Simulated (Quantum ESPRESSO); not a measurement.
# Simulated XPS, UPS and emission spectra of RbNO3, part 16 of 16

What would valence photoemission of RbNO3 look like, and what sets its shape?

Quantum ESPRESSO 7.5; DFT, PBEsol, plane waves, ultrasoft GBRV pseudopotentials, scalar-relativistic (the session's first sound run).

So far. Step 13 (With LDA: bands): At this level the gap is 2.93 eV on the path. Step 15 (Other settings: self-consistent run): Against step 2 (now other mixing and other solver), the free energy stays within 0.05 meV an atom and the gap on the k-mesh stays at 3.02 eV. The two runs end at the same energy.

## (17) Projected DOS and spectra

Level of this step: DFT, PBEsol, plane waves, ultrasoft GBRV pseudopotentials, scalar-relativistic; changed: mixing_beta = 0.2, mixing_mode = "TF", diagonalization = "cg" (Quantum ESPRESSO).

projwfc.x splits the states by atom and shell, which the spectra need, since each shell has its own cross section.

projwfc.in

```
&projwfc
  prefix = 'pes'
  outdir = './tmp'
  filpdos = 'pes'
  ngauss = 0
  degauss = 0.00735
  DeltaE = 0.05
  Emin = -26.0
  Emax = 16.0
/
```

Run with:

```sh
OMP_NUM_THREADS=1 mpirun -n 4 projwfc.x -nk 4 -in projwfc.in > projwfc.out
```

Output:

```text
[banner, memory and clock lines left out]
Program PROJWFC v.7.5 starts

          URL

     ./tmp/pes.save/

     IMPORTANT: XC functional enforced from input :
     Exchange-correlation= PBESOL
                           (   1   4  10   8   0   0   0)
     Any further DFT definition will be discarded
     Please, verify this is what you really want

     G-vector sticks info

     Check: negative core charge=   -0.000002

     negative rho (up, down):  6.903E-02 0.000E+00

     Gaussian broadening (read from input): ngauss,degauss=   0    0.007350

     Calling projwave ....

  Problem Sizes
  natomwfc =           26
  nbnd     =           30
  nkstot   =          116
  npwx     =         2779
  nkb      =           65

     Atomic states used for projection
     (read from pseudopotential files):

     state #   1: atom   1 (Rb ), wfc  1 (l=0 m= 1)
     state #   2: atom   1 (Rb ), wfc  2 (l=1 m= 1)
     state #   3: atom   1 (Rb ), wfc  2 (l=1 m= 2)
     state #   4: atom   1 (Rb ), wfc  2 (l=1 m= 3)
     state #   5: atom   1 (Rb ), wfc  3 (l=0 m= 1)
     state #   6: atom   1 (Rb ), wfc  4 (l=2 m= 1)
     state #   7: atom   1 (Rb ), wfc  4 (l=2 m= 2)
     state #   8: atom   1 (Rb ), wfc  4 (l=2 m= 3)
     state #   9: atom   1 (Rb ), wfc  4 (l=2 m= 4)
     state #  10: atom   1 (Rb ), wfc  4 (l=2 m= 5)
     state #  11: atom   2 (O  ), wfc  1 (l=0 m= 1)
     state #  12: atom   2 (O  ), wfc  2 (l=1 m= 1)
     state #  13: atom   2 (O  ), wfc  2 (l=1 m= 2)
     state #  14: atom   2 (O  ), wfc  2 (l=1 m= 3)
     state #  15: atom   3 (O  ), wfc  1 (l=0 m= 1)
     state #  16: atom   3 (O  ), wfc  2 (l=1 m= 1)
     state #  17: atom   3 (O  ), wfc  2 (l=1 m= 2)
     state #  18: atom   3 (O  ), wfc  2 (l=1 m= 3)
     state #  19: atom   4 (O  ), wfc  1 (l=0 m= 1)
     state #  20: atom   4 (O  ), wfc  2 (l=1 m= 1)
     state #  21: atom   4 (O  ), wfc  2 (l=1 m= 2)
     state #  22: atom   4 (O  ), wfc  2 (l=1 m= 3)
     state #  23: atom   5 (N  ), wfc  1 (l=0 m= 1)
     state #  24: atom   5 (N  ), wfc  2 (l=1 m= 1)
     state #  25: atom   5 (N  ), wfc  2 (l=1 m= 2)
     state #  26: atom   5 (N  ), wfc  2 (l=1 m= 3)

 k =   0.0000000000  0.0000000000  0.0000000000
==== e(   1) =   -23.93975 eV ====
     psi = 0.393*[#  23]+0.118*[#  11]+0.118*[#  15]+0.118*[#  19]+0.068*[#   5]
          +0.050*[#  14]+0.038*[#  17]+0.038*[#  21]+0.023*[#   1]+0.013*[#  18]
          +0.013*[#  22]
    |psi|^2 = 0.991
==== e(   2) =   -22.99341 eV ====
     psi = 0.960*[#   1]+0.013*[#  23]+0.005*[#   5]+0.004*[#   6]+0.003*[#  14]
          +0.003*[#  11]+0.003*[#  15]+0.003*[#  19]+0.002*[#  17]+0.002*[#  21]

    |psi|^2 = 1.000
==== e(   3) =   -18.39268 eV ====
     psi = 0.197*[#  11]+0.197*[#  15]+0.197*[#  19]+0.170*[#  25]+0.170*[#  26]
          +0.016*[#  14]+0.012*[#  17]+0.012*[#  21]+0.006*[#  18]+0.006*[#  22]
          +0.002*[#   7]+0.002*[#   8]+0.002*[#  13]+0.001*[#   9]+0.001*[#  10]

    |psi|^2 = 0.991
==== e(   4) =   -18.39268 eV ====
     psi = 0.197*[#  11]+0.197*[#  15]+0.197*[#  19]+0.170*[#  25]+0.170*[#  26]
          +0.016*[#  14]+0.012*[#  17]+0.012*[#  21]+0.006*[#  18]+0.006*[#  22]
          +0.002*[#   7]+0.002*[#   8]+0.002*[#  13]+0.001*[#   9]+0.001*[#  10]

    |psi|^2 = 0.991
==== e(   5) =    -8.07524 eV ====
     psi = 0.130*[#  11]+0.130*[#  15]+0.130*[#  19]+0.115*[#  23]+0.108*[#  14]
          +0.083*[#   5]+0.081*[#  17]+0.081*[#  21]+0.074*[#   2]+0.027*[#  18]
          +0.027*[#  22]+0.003*[#   1]+0.001*[#  24]
    |psi|^2 = 0.995
==== e(   6) =    -7.13055 eV ====
     psi = 0.493*[#   3]+0.493*[#   4]+0.002*[#  13]+0.002*[#  18]+0.002*[#  22]
          +0.002*[#  17]+0.002*[#  21]+0.002*[#  14]
    |psi|^2 = 1.000
==== e(   7) =    -7.13055 eV ====
     psi = 0.493*[#   3]+0.493*[#   4]+0.002*[#  13]+0.002*[#  18]+0.002*[#  22]
          +0.002*[#  17]+0.002*[#  21]+0.002*[#  14]
    |psi|^2 = 1.000
==== e(   8) =    -7.06292 eV ====
     psi = 0.855*[#   2]+0.030*[#  24]+0.014*[#  23]+0.012*[#  12]+0.012*[#  16]
          +0.012*[#  20]+0.012*[#  11]+0.012*[#  15]+0.012*[#  19]+0.009*[#   5]
          +0.006*[#  14]+0.005*[#  17]+0.005*[#  21]+0.002*[#  18]+0.002*[#  22]

    |psi|^2 = 0.999
==== e(   9) =    -6.05805 eV ====
     psi = 0.568*[#  24]+0.118*[#  12]+0.118*[#  16]+0.118*[#  20]+0.068*[#   2]

    |psi|^2 = 0.992
==== e(  10) =    -5.58579 eV ====
     psi = 0.145*[#  14]+0.117*[#  17]+0.117*[#  21]+0.088*[#  11]+0.088*[#  15]
          +0.088*[#  19]+0.079*[#  25]+0.079*[#  26]+0.061*[#  18]+0.061*[#  22]
[...]
|psi|^2 = 0.986
[...]
+0.003*[#  14]+0.002*[#   7]+0.002*[#   8]
[...]
+0.003*[#  14]+0.002*[#   7]+0.002*[#   8]
[...]
+0.002*[#   2]+0.001*[#   5]
[...]
+0.009*[#   1]+0.002*[#  14]+0.001*[#  17]+0.001*[#  21]
[...]
+0.002*[#  18]+0.002*[#  22]+0.001*[#  13]
[...]
+0.002*[#  18]+0.002*[#  22]+0.001*[#  13]
[...]
+0.006*[#  19]
[...]
+0.003*[#   5]+0.002*[#  18]+0.002*[#  22]
[...]
+0.001*[#  18]+0.001*[#  22]
[...]
+0.001*[#  18]+0.001*[#  22]
[...]
+0.013*[#   6]+0.006*[#  18]+0.006*[#  22]
[...]
+0.011*[#  11]+0.011*[#  15]+0.011*[#  19]
[...]
k =   0.0000000000 -0.0972842472  0.0457697893
[...]
+0.013*[#  22]
[...]
+0.001*[#  20]
[...]
+0.003*[#  10]+0.002*[#   5]
[...]
+0.002*[#   3]+0.002*[#   4]
[...]
+0.001*[#  10]
[...]
+0.009*[#   5]+0.001*[#   2]
[...]
+0.001*[#  13]
[...]
+0.002*[#  13]
[...]
+0.002*[#  15]+0.002*[#  19]
[...]
+0.002*[#  19]
[...]
k =   0.0000000000 -0.1945684943  0.0915395785
[...]
+0.013*[#  22]
[...]
+0.002*[#  17]+0.002*[#  21]
[...]
+0.002*[#  13]+0.001*[#   1]
[...]
+0.046*[#   4]+0.025*[#  18]+0.025*[#  22]+0.002*[#   1]
[...]
+0.001*[#  10]+0.001*[#  23]
[...]
+0.002*[#  20]
[...]
+0.003*[#   9]+0.003*[#  10]+0.002*[#   7]+0.002*[#   8]
[...]
k =   0.0000000000 -0.2918527415  0.1373093678
[...]
+0.002*[#   9]+0.002*[#  10]+0.002*[#  13]+0.001*[#  24]
[...]
+0.003*[#   9]+0.003*[#  10]+0.001*[#   5]+0.001*[#  14]
[...]
+0.001*[#   3]+0.001*[#   4]+0.001*[#  17]+0.001*[#  21]
[...]
+0.006*[#   9]+0.006*[#  10]+0.004*[#   7]+0.004*[#   8]
[...]
+0.002*[#   3]+0.002*[#   4]+0.002*[#   1]+0.001*[#   2]
[...]
+0.002*[#  24]+0.002*[#  11]+0.002*[#  15]+0.002*[#  19]
[...]
k =   0.0000000000 -0.3891369886  0.1830791571
[...]
+0.003*[#  12]+0.003*[#  16]+0.003*[#  20]+0.002*[#  23]
[...]
k =   0.0000000000  0.4864212358 -0.2288489463
[...]
k =  -0.0842506294 -0.0486421236  0.0915395785
[...]
k =  -0.0842506294 -0.1459263707  0.1373093678
[...]
k =  -0.0842506294 -0.2432106179  0.1830791571
[...]
k =  -0.0842506294 -0.3404948650  0.2288489463
[...]
k =  -0.0842506294  0.5350633593 -0.1830791571
[...]
|p
[... cut ...]
#  26]
[...]
k =   0.6740050353  0.3891369886 -0.3203885248
[...]
+0.001*[#  16]+0.001*[#  20]
[...]
+0.004*[#  24]+0.002*[#   9]+0.002*[#  10]
[...]
+0.013*[#  13]+0.001*[#   9]+0.001*[#  10]
[...]
+0.006*[#  10]+0.004*[#   7]+0.004*[#   8]+0.002*[#   1]
[...]
k =   0.6740050353  0.2918527415 -0.2746187356
[...]
+0.013*[#  22]+0.010*[#   6]+0.009*[#   9]+0.009*[#  10]
[...]
+0.005*[#  18]+0.005*[#  22]+0.003*[#   6]+0.002*[#  13]
[...]
+0.001*[#   5]
[...]
+0.003*[#   8]
[...]
+0.001*[#   8]
[...]
+0.003*[#  26]
[...]
+0.001*[#  15]+0.001*[#  19]+0.001*[#   1]+0.001*[#  14]
[...]
+0.010*[#  10]+0.005*[#   6]+0.001*[#   5]
[...]
+0.004*[#   7]+0.004*[#   8]
[...]
+0.003*[#   7]+0.003*[#   8]+0.001*[#   6]
[...]
+0.003*[#   2]+0.003*[#  14]
[...]
+0.001*[#   9]+0.001*[#  10]
    |psi|^2 = 0.997
==== e(  17) =     4.71962 eV ====
     psi = 0.392*[#  24]+0.161*[#  12]+0.161*[#  16]+0.161*[#  20]+0.065*[#   6]
[...]
+0.001*[#   2]
    |psi|^2 = 0.989
==== e(  18) =     8.54575 eV ====
     psi = 0.607*[#   6]+0.055*[#   9]+0.055*[#  10]+0.025*[#  23]+0.024*[#  12]
[...]
+0.003*[#   3]+0.003*[#   4]+0.002*[#  25]+0.002*[#  26]
    |psi|^2 = 0.945
==== e(  19) =     9.44973 eV ====
     psi = 0.277*[#   9]+0.277*[#  10]+0.087*[#  23]+0.048*[#   6]+0.036*[#   7]
[...]
+0.008*[#   2]+0.008*[#  25]+0.008*[#  26]+0.005*[#  13]+0.002*[#  12]
          +0.002*[#  16]+0.002*[#  20]
    |psi|^2 = 0.938
==== e(  20) =     9.86770 eV ====
     psi = 0.177*[#   7]+0.177*[#   8]+0.085*[#   9]+0.085*[#  10]+0.074*[#  23]
          +0.062*[#   5]+0.040*[#  11]+0.040*[#  15]+0.040*[#  19]+0.034*[#  14]
          +0.030*[#   6]+0.026*[#  17]+0.026*[#  21]+0.010*[#  18]+0.010*[#  22]
          +0.010*[#  12]+0.010*[#  16]+0.010*[#  20]+0.004*[#  24]+0.003*[#   2]
          +0.002*[#  13]+0.002*[#   3]+0.002*[#   4]
    |psi|^2 = 0.959
==== e(  21) =    10.74519 eV ====
     psi = 0.236*[#   9]+0.236*[#  10]+0.165*[#   5]+0.071*[#   7]+0.071*[#   8]
          +0.032*[#  23]+0.013*[#  14]+0.012*[#  11]+0.012*[#  15]+0.012*[#  19]
          +0.011*[#  17]+0.011*[#  21]+0.009*[#
```

Wall time 1.9 s (4 MPI ranks of Arm Neoverse V1, shared host); 7.9 s of CPU time.

Numbers from this step:

```yaml
gap_from_the_dos_mesh: 3.023 eV
share_of_occupied_states_in_no_projected_shell: 0.0048 of the occupied states in the window
```

The DOS has structure finer than the step of the table below, so its rows give means over 1 eV, whole bins alone (the curve runs from -25.7 to 13.3 eV). Peaks (eV: height): total -19.9: 20.9, -8.7: 16.9, -7.0: 17.6, -1.7: 14.9; O 2p -7.0: 8.85, -2.0: 11.8, -1.7: 14.5, -0.2: 7.61; Rb 4p -8.7: 15.2; O 2s -25.4: 3.87, -19.9: 12.2, -9.6: 2.19, -7.0: 4.33; N 2p -19.9: 7.04, -7.6: 5.12, -7.0: 2.69, 3.4: 2.7.

* holds the states left over by the projection beside any projected weight of its own. Table of DOS by E, zero at the valence-band maximum; means over each step; 7 of 10 lines; values in states/eV/cell:

| E (eV) | total | O 2p | Rb 4p | O 2s | N 2p | Rb 4d | N 2s |
| --- | --- | --- | --- | --- | --- | --- | --- |
| -25 | 2.73 | 0.275 | 2.1e-4 | 0.625 | 8.0e-4 | 0.0963 | 0.690 |
| -24 | 0.970 | 0.00371 | 1.7e-5 | 0.00197 | 6.4e-4 | 0.0178 | 0.00239 |
| -23 | 0 | 0 | 0 | 0 | 0 | 0 | 0 |
| -22 | 0 | 0 | 0 | 0 | 0 | 0 | 0 |
| -21 | 0 | 0 | 0 | 0 | 0 | 0 | 0 |
| -20 | 4.00 | 0.208 | 0.00118 | 2.35 | 1.35 | 0.0514 | 1.5e-5 |
| -19 | 0 | 0 | 0 | 0 | 0 | 0 | 0 |
| -18 | 0 | 0 | 0 | 0 | 0 | 0 | 0 |
| -17 | 0 | 0 | 0 | 0 | 0 | 0 | 0 |
| -16 | 0 | 0 | 0 | 0 | 0 | 0 | 0 |
| -15 | 0 | 0 | 0 | 0 | 0 | 0 | 0 |
| -14 | 0 | 0 | 0 | 0 | 0 | 0 | 0 |
| -13 | 0 | 0 | 0 | 0 | 0 | 0 | 0 |
| -12 | 0 | 0 | 0 | 0 | 0 | 0 | 0 |
| -11 | 0 | 0 | 0 | 0 | 0 | 0 | 0 |
| -10 | 1.48 | 0.412 | 0.322 | 0.502 | 0.00270 | 0.0522 | 0.140 |
| -9 | 5.05 | 0.423 | 4.07 | 0.279 | 0.0984 | 0.0931 | 0.0709 |
| -8 | 3.24 | 0.770 | 1.21 | 0.190 | 0.985 | 0.0253 | 0.0407 |
| -7 | 4.24 | 2.09 | 0.272 | 0.983 | 0.735 | 0.0912 | 3.1e-4 |
| -6 | 0 | 0 | 0 | 0 | 0 | 0 | 0 |
| -5 | 0 | 0 | 0 | 0 | 0 | 0 | 0 |
| -4 | 0 | 0 | 0 | 0 | 0 | 0 | 0 |
| -3 | 0.00375 | 0.00342 | 0 | 0 | 0 | 1.1e-4 | 0 |
| -2 | 7.95 | 7.58 | 0 | 0.00498 | 0.00282 | 0.170 | 3.4e-4 |
| -1 | 0.0511 | 0.0500 | 0 | 0 | 0 | 3.1e-4 | 0 |
| 0 | 2.00 | 1.96 | 0 | 7.5e-4 | 1.6e-4 | 0.0264 | 6.1e-5 |
| 1 | 0 | 0 | 0 | 0 | 0 | 0 | 0 |
| 2 | 0 | 0 | 0 | 0 | 0 | 0 | 0 |
| 3 | 1.66 | 0.882 | 0 | 0.00260 | 0.633 | 0.0745 | 2.8e-4 |
| 4 | 0.342 | 0.191 | 0 | 2.8e-4 | 0.131 | 0.00996 | 5.9e-5 |
| 5 | 0.167 | 0.00795 | 0 | 0.0243 | 0.00146 | 0.00343 | 0.00268 |
| 6 | 0.658 | 0.0458 | 0 | 0.0625 | 0.00700 | 0.142 | 0.0124 |
| 7 | 1.82 | 0.131 | 0 | 0.110 | 0.0231 | 1.17 | 0.0531 |
| 8 | 1.98 | 0.153 | 0 | 0.140 | 0.0433 | 1.31 | 0.0965 |
| 9 | 3.96 | 0.447 | 0 | 0.130 | 0.0389 | 2.27 | 0.322 |
| 10 | 4.68 | 0.393 | 0 | 0.0820 | 0.0824 | 2.80 | 0.232 |
| 11 | 2.82 | 0.180 | 0 | 0.0304 | 0.0661 | 0.884 | 0.0899 |
| 12 | 2.83 | 0.240 | 0 | 0.0469 | 0.203 | 0.134 | 0.0259 |

This run's widths, added to any smearing of the DOS itself: Gaussian 0.35 eV, Lorentzian 0.05 eV plus 0.03 an eV of depth. Table of intensity by binding energy, zero at the valence-band maximum; values in % of the maximum within 13 eV:

| binding energy (eV) | 21.2 eV | 100 eV | 1486.7 eV | 5950 eV | 8047.8 eV |
| --- | --- | --- | --- | --- | --- |
| 0 | 26.0 | 26.0 | 1.35 | 0.315 | 0.274 |
| 2 | 92.5 | 92.5 | 4.79 | 1.18 | 1.06 |
| 4 | 0.502 | 0.647 | 0.380 | 0.354 | 0.364 |
| 6 | 1.52 | 2.17 | 1.63 | 1.43 | 1.45 |
| 8 | - | 11.6 | 20.0 | 19.4 | 19.4 |
| 10 | - | 7.36 | 10.3 | 9.10 | 9.16 |
| 12 | - | 0.396 | 0.698 | 0.697 | 0.724 |
| 14 | - | 0.261 | 0.378 | 0.408 | 0.445 |
| 16 | - | 0.359 | 0.420 | 0.459 | 0.516 |
| 18 | - | 1.16 | 1.09 | 1.03 | 1.13 |
| 20 | - | 28.9 | 23.7 | 17.8 | 18.2 |
| 22 | - | 1.24 | 1.78 | 2.77 | 3.40 |
| 24 | - | 3.99 | 16.1 | 36.5 | 47.2 |

Maxima picked by a test of local sharpness, so broad peaks and shoulders can be missing; peaks within 0.45 eV of a curve's cut are left out. Valence peaks, by row:

| photon energy (eV) | binding energy (eV) | height (% of the maximum within 13 eV) | main shell | its share (%) |
| --- | --- | --- | --- | --- |
| 21.2 | 6.983 | 41.74 | O 2p | 71.06 |
| 21.2 | 1.833 | 100 | O 2p | 99.74 |
| 21.2 | 0.1826 | 41.34 | O 2p | 99.85 |
| 100 | 19.88 | 30.51 | O 2s | 71.34 |
| 100 | 9.583 | 19.67 | O 2s | 46.38 |
| 100 | 8.583 | 16.17 | O 2p | 34.54 |
| 100 | 6.983 | 52.57 | O 2p | 57.98 |
| 100 | 1.833 | 100 | O 2p | 99.84 |
| 100 | 0.1826 | 41.39 | O 2p | 99.83 |
| 1487 | 24.53 | 34.09 | Rb 4s | 92.4 |
| 1487 | 19.88 | 25.07 | O 2s | 97.28 |
| 1487 | 9.533 | 26.76 | Rb 4p | 54.16 |
| 1487 | 8.683 | 100 | Rb 4p | 95.56 |
| 1487 | 6.983 | 27.07 | O 2s | 64.15 |
| 1487 | 1.883 | 5.079 | O 2p | 92.04 |
| 5950 | 24.53 | 77.36 | Rb 4s | 97.61 |
| 5950 | 19.88 | 18.75 | O 2s | 95.88 |
| 5950 | 8.683 | 100 | Rb 4p | 96.88 |
| 5950 | 7.033 | 21.31 | O 2s | 59.34 |
| 8048 | 24.53 | 100 | Rb 4s | 98.13 |
| 8048 | 19.88 | 19.11 | O 2s | 95.01 |
| 8048 | 8.683 | 100 | Rb 4p | 96.85 |
| 8048 | 7.033 | 21.41 | O 2s | 59.67 |

Spectra as before, but with a recipe of its own (widths, and in some runs the light), which changes peak heights and what is resolved: Gaussian 0.35 eV, Lorentzian 0.05 eV plus 0.03 times the binding energy, linear light, analyser at 30°, Fermi edge at 20 K; some photon energies differ too.

The gap from the DOS mesh moves by 0.00 eV at most against the base run, so this change doesn't matter for them.

## (18) What came out

| Quantity | Value |
| --- | --- |
| least gap on the mesh and the path | 3.02 eV |
| strongest listed peak within 13 eV of the zero, at 1486.7 eV | 8.7 eV binding, mostly Rb 4p |
| strongest listed peak within 13 eV of the zero, at 21.2 eV | 1.8 eV binding, mostly O 2p |
| PBEsol | gap 3.02 eV, highest Al Kα peak within 13 eV at 8.7 eV (Rb 4p) |
| spin–orbit | gap 2.99 eV, highest Al Kα peak within 13 eV at 8.4 eV (Rb 4p) |
| LDA | gap 2.93 eV, highest Al Kα peak within 13 eV at 8.6 eV (Rb 4p) |
| other settings | gap 3.02 eV, highest Al Kα peak within 13 eV at 8.7 eV (Rb 4p) |

What this shows: RbNO3 is an insulator or semiconductor at the base level (gap 3.02 eV), and its valence spectrum changes with photon energy as the shells' cross sections do. At 1486.7 eV the valence spectrum has its highest listed peaks within 13 eV at 7.0 eV (O 2s), 8.7 eV (Rb 4p) and 9.5 eV (Rb 4p). The shell named is the one with most of the intensity, cross sections included, not always the one with most states there. With spin-orbit coupling on, the gap moves from 3.02 to 2.99 eV. With spin-orbit coupling on, the gap on the path moves from 3.02 to 2.99 eV. With LDA, the gap moves from 3.02 to 2.93 eV. With LDA, the gap on the path moves from 3.02 to 2.93 eV. At 21.2 eV the area is led by O 2p (92 %), at 9251.7 eV by Rb 4s (45 %), a shell that the model's window at 21.2 eV leaves out. Kohn–Sham levels aren't quasiparticle energies, so peak positions are approximate. Each run has its own recipe for the spectra (widths, photon energies, in some runs the light), so peak heights and places can differ between runs for that reason too. The structure comes from a computed Materials Project entry, not from a measurement. Semilocal Kohn–Sham gaps are too small as a rule. Runs of this task that aren't shown: a run on the same cell and settings as one shown (Quantum ESPRESSO).

[Logs are printed without paths, hosts, clocks, repeated set-up lines and the standing remarks that a program may print on its own settings, such as how far it seeks lower states.]

[Hosts, paths, dates, database ids (printed as entryN), source tags and the programs' standing remarks are cut or masked in the printed files.]

[Maps of the electrostatic potential energy from the unnamed code leave out the sawtooth potential of an applied field or a dipole correction, so their vacuum need not be flat; work functions include it.]

[Peak lists hold at most the 14 tallest peaks of each spectrum; further lines can be left out.]
